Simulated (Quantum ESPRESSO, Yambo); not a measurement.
Two runs on BP (F-43m).

```cif
data_structure
_symmetry_space_group_name_H-M 'P 1'
_symmetry_Int_Tables_number 1
_cell_length_a 3.2089
_cell_length_b 3.2089
_cell_length_c 3.2089
_cell_angle_alpha 60.000
_cell_angle_beta 60.000
_cell_angle_gamma 60.000
_cell_volume 23.36
loop_
_atom_site_label
_atom_site_type_symbol
_atom_site_fract_x
_atom_site_fract_y
_atom_site_fract_z
_atom_site_occupancy
B1 B 0.00000 0.00000 0.00000 1
P2 P 0.25000 0.25000 0.25000 1
```

The cell and positions come from the Crystallography Open Database and are kept as given unless a step says otherwise.

The first (Yambo, G0W0 on PBE, norm-conserving files, 8×8×8 mesh, 116 bands, screening to 231.3 eV, Godby-Needs plasmon pole) moved the gap on the mesh from 1.28 eV to 2.03 eV.

**Question.** What gap does the second give (Yambo, one-shot Hartree-Fock on PBE, norm-conserving files, 8×8×8 mesh, 116 bands, static)?

7.05 eV, that is +5.01 eV from the first. Without screening, exchange opens the gap far too much.

Wall times in the study that this comes from, which may hold more runs than are used here (BP, 2 atoms, k-mesh 8×8×8, cutoff 68 Ry), all on 4 MPI ranks of Arm Neoverse V1, shared host:

| program | run | level | bands | wall time |
| --- | --- | --- | --- | --- |
| Quantum ESPRESSO's pw.x | SCF | PBE | – | 2.1 s |
| Quantum ESPRESSO's pw.x | states at fixed density | PBE | 279 | 44 s |

Each time is that of one step. Some steps read the files of earlier runs, which need not all be listed here.

[Paths, hosts, dates, memory and timing lines, banners, echoed tables and standing remarks are left out of the program output.]

[Logs are printed without paths, hosts, clocks, repeated set-up lines and the standing remarks that a program may print on its own settings, such as how far it seeks lower states.]

[Runs of the session that timed out or met a known fault of the program may be left out.]

[Hosts, paths, dates, database ids (printed as entryN), source tags and the programs' standing remarks are cut or masked in the printed files.]

[This study's Quantum ESPRESSO runs used version 7.5.]
